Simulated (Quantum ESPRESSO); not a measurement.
# Bands by layer and vacuum level of the (100) face of wurtzite CdS (20-atom slab)

Aim: the bands that angle-resolved photoemission would see on the (100) face of wurtzite CdS (20-atom slab), and the vacuum level. Spin–orbit coupling is left out of the bands unless a step names it.

Main program and level: Quantum ESPRESSO 7.5; DFT, PBEsol, plane waves, ultrasoft GBRV pseudopotentials, scalar-relativistic.

## Step 1: Starting point

The cell holds 20 atoms: 10 Cd and 10 S. Cell: a = 4.150 Å, b = 6.737 Å, c = 28.574 Å, α = 90.0°, β = 90.0°, γ = 90.0°. It derives from CdS. How the cell was made: stoichiometric; both faces alike; atoms in the cell: 20. Regions: L1, 2 atoms (1 Cd and 1 S); L2, 2 atoms (1 Cd and 1 S); L3, 2 atoms (1 S and 1 Cd); mid, 4 atoms (2 Cd and 2 S); rest, 10 atoms (5 Cd and 5 S). Vacuum lies along c.

## Step 2: Relaxation

Levels and vacuum steps follow bond lengths, so the atoms are relaxed first. 8 atoms are held to stand for the bulk.

Contents of relax.in:

```
&control
  calculation = 'relax'
  prefix = 'pes'
  outdir = './tmp'
  pseudo_dir = './pp'
  tprnfor = .true.
  nstep = 45
  forc_conv_thr = 0.00117
/
&system
  ibrav = 0
  nat = 20
  ntyp = 2
  ecutwfc = 40.0
  ecutrho = 200.0
  occupations = 'smearing'
  nbnd = 106
  smearing = 'fd'
  degauss = 0.00147
/
&electrons
  conv_thr = 1.2e-07
  mixing_beta = 0.3
  electron_maxstep = 120
  mixing_mode = 'local-TF'
/
&ions
/
ATOMIC_SPECIES
Cd 112.4140 cd_pbesol_v1.uspp.F.UPF
S 32.0600 s_pbesol_v1.4.uspp.F.UPF
CELL_PARAMETERS angstrom
 4.150000000 0.000000000 0.000000000
 0.000000000 6.737000000 0.000000000
 0.000000000 0.000000000 28.574023511
ATOMIC_POSITIONS crystal
Cd 1.000000000 0.500000000 0.772520660
S 1.000000000 0.125000000 0.772520660
Cd 0.500000000 0.000000000 0.730594405
S 0.500000000 0.625000000 0.730594405
Cd 0.500000000 0.500000000 0.646741894
S 0.500000000 0.125000000 0.646741894
Cd 1.000000000 0.000000000 0.604815639 0 0 0
S 1.000000000 0.625000000 0.604815639 0 0 0
Cd 1.000000000 0.500000000 0.520963128 0 0 0
S 1.000000000 0.125000000 0.520963128 0 0 0
Cd 0.500000000 0.000000000 0.479036872 0 0 0
S 0.500000000 0.625000000 0.479036872 0 0 0
Cd 0.500000000 0.500000000 0.395184361 0 0 0
S 0.500000000 0.125000000 0.395184361 0 0 0
Cd 1.000000000 0.000000000 0.353258106
S 1.000000000 0.625000000 0.353258106
Cd 1.000000000 0.500000000 0.269405595
S 1.000000000 0.125000000 0.269405595
Cd 0.500000000 0.000000000 0.227479340
S 0.500000000 0.625000000 0.227479340
K_POINTS automatic
6 4 1 0 0 0
```

Launch:

```sh
> OMP_NUM_THREADS=1 mpirun -n 4 pw.x -nk 2 -in relax.in > relax.out
```

What it wrote:

```text
Program PWSCF v.7.5 starts

     This program is part of the open-source Quantum ESPRESSO suite
     for quantum simulation of materials; please cite
         "P. Giannozzi et al., J. Phys.:Condens. Matter 21 395502 (2009);
         "P. Giannozzi et al., J. Phys.:Condens. Matter 29 465901 (2017);
         "P. Giannozzi et al., J. Chem. Phys. 152 154105 (2020);
          URL
     in publications or presentations arising from this work. More details at

     Parallel version (MPI & OpenMP), running on       4 processor cores
     Number of MPI processes:                 4
     Threads/MPI process:                     1

     MPI processes distributed on     1 nodes
     86757 MiB available memory on the printing compute node when the environment starts

     Current dimensions of program PWSCF are:
     Max number of different atomic species (ntypx) = 10
     Max number of k-points (npk) =  40000
     Max angular momentum in pseudopotentials (lmaxx) =  4
     Message from routine setup:
     using ibrav=0 with symmetry is DISCOURAGED, use correct ibrav instead

     K-points division:     npool     =       2
     R & G space division:  proc/nbgrp/npool/nimage =       2
     Subspace diagonalization in iterative solution of the eigenvalue problem:
     a serial algorithm will be used

     Parallelization info
     --------------------
     sticks:   dense  smooth     PW     G-vecs:    dense   smooth      PW
     Min         795     632    183               128811    92094   14283
     Max         796     633    184               128818    92107   14296
     Sum        1591    1265    367               257629   184201   28579

     Using Slab Decomposition

     bravais-lattice index     =            0
     lattice parameter (alat)  =       7.8424  a.u.
     unit-cell volume          =    5391.1652 (a.u.)^3
     number of atoms/cell      =           20
     number of atomic types    =            2
     number of electrons       =       180.00
     number of Kohn-Sham states=          106
     kinetic-energy cutoff     =      40.0000  Ry
     charge density cutoff     =     200.0000  Ry
     scf convergence threshold =      1.2E-07
     mixing beta               =       0.3000
     number of iterations used =            8  local-TF  mixing
     energy convergence thresh.=      1.0E-04
     force convergence thresh. =      1.2E-03
     Exchange-correlation= SLA  PW   PSX  PSC
                           (   1   4  10   8   0   0   0)
     nstep                     =           45

     celldm(1)=   7.842363  celldm(2)=   0.000000  celldm(3)=   0.000000
     celldm(4)=   0.000000  celldm(5)=   0.000000  celldm(6)=   0.000000

     crystal axes: (cart. coord. in units of alat)
               a(1) = (   1.000000   0.000000   0.000000 )
[...]
End of self-consistent calculation

[...]
k = 0.1667-0.3080 0.0000 ( 23038 PWs)   bands (ev):

[...]
k = 0.3333 0.0000 0.0000 ( 23048 PWs)   bands (ev):

[...]
k = 0.3333 0.1540 0.0000 ( 23055 PWs)   bands (ev):

[...]
k = 0.3333-0.3080 0.0000 ( 23102 PWs)   bands (ev):

[...]
k =-0.5000 0.0000 0.0000 ( 23064 PWs)   bands (ev):

[...]
k =-0.5000 0.1540 0.0000 ( 23068 PWs)   bands (ev):

[...]
6.7865   6.7865

          k =-0.5000-0.3080 0.0000 ( 23024 PWs)   bands (ev):

[...]
0.7945   0.7945   4.1849   4.1849   4.7676   4.7676   4.9071   4.9071
     5.1925   5.1925   5.3243   5.3243   6.0502   6.0502   6.6145   6.6145
     6.6878   6.6878

     the Fermi energy is     1.9413 ev

!    total energy              =   -1385.73500608 Ry
     estimated scf accuracy    <          9.5E-09 Ry
     smearing contrib. (-TS)   =      -0.00000000 Ry
     internal energy E=F+TS    =   -1385.73500608 Ry

     The total energy is F=E-TS. E is the sum of the following terms:
     one-electron contribution =   -5670.91341023 Ry
     hartree contribution      =    2941.52890447 Ry
     xc contribution           =    -473.92859974 Ry
     ewald contribution        =    1817.57809942 Ry

     convergence has been achieved in  14 iterations

[...]
Forces acting on atoms (cartesian axes, Ry/au):

[...]
atom   19 type  1   force =     0.00000000   -0.00909362    0.02627420
     atom   20 type  2   force =     0.00000000   -0.01052888   -0.00837556

     Total force =     0.048263     Total SCF correction =     0.000187
     Energy error            =      1.1E-02 Ry
     Gradient error          =      2.6E-02 Ry/Bohr

     number of scf cycles    =   5
     number of bfgs steps    =   4

     energy             old  =   -1385.7241563006 Ry
     energy             new  =   -1385.7350060835 Ry

     CASE: energy            _new < energy            _old

     new trust radius        =       0.1922478572 bohr
     new conv_thr            =       0.0000000269 Ry

ATOMIC_POSITIONS (crystal)
[...]
Cd               0.5000000000        0.5000000000        0.3951843610    0   0   0
S                0.5000000000        0.1250000000        0.3951843610    0   0   0
[...]
Cd               0.5000000000       -0.0236754887        0.2351855687
S                0.5000000000        0.6264747679        0.2256341491

     XML data file
     NEW-OLD atomic charge density approx. for the potential

     Check: negative core charge=   -0.000001

     negative rho (up, down):  2.058E-01 0.000E+00

     total cpu time spent up to now is     2150.5 secs

     per-process dynamical memory:   302.9 Mb

     Self-consistent Calculation

     iteration #  1     ecut=    40.00 Ry     beta= 0.30
     Davidson diagonalization with overlap
     c_bands:  2 eigenvalues not converged
     c_bands:  2 eigenvalues not converged
     c_bands:  1 eigenvalues not converged
     ethr =  1.00E-06,  avg # of iterations = 18.6

     negative rho (up, down):  2.057E-01 0.000E+00

     total cpu time spent up to now is     2281.9 secs

     total energy
```

The job ended after 52 min (4 MPI ranks of Arm Neoverse V1, shared host).

The run was cut off at the time limit before the relaxation met all its tests.

[end of part 1 of 6]

[Logs are printed without paths, hosts, clocks, repeated set-up lines and the standing remarks that a program may print on its own settings, such as how far it seeks lower states.]

[Hosts, paths, dates, database ids (printed as entryN), source tags and the programs' standing remarks are cut or masked in the printed files.]

[Maps of the electrostatic potential energy from the unnamed code leave out the sawtooth potential of an applied field or a dipole correction, so their vacuum need not be flat; work functions include it.]
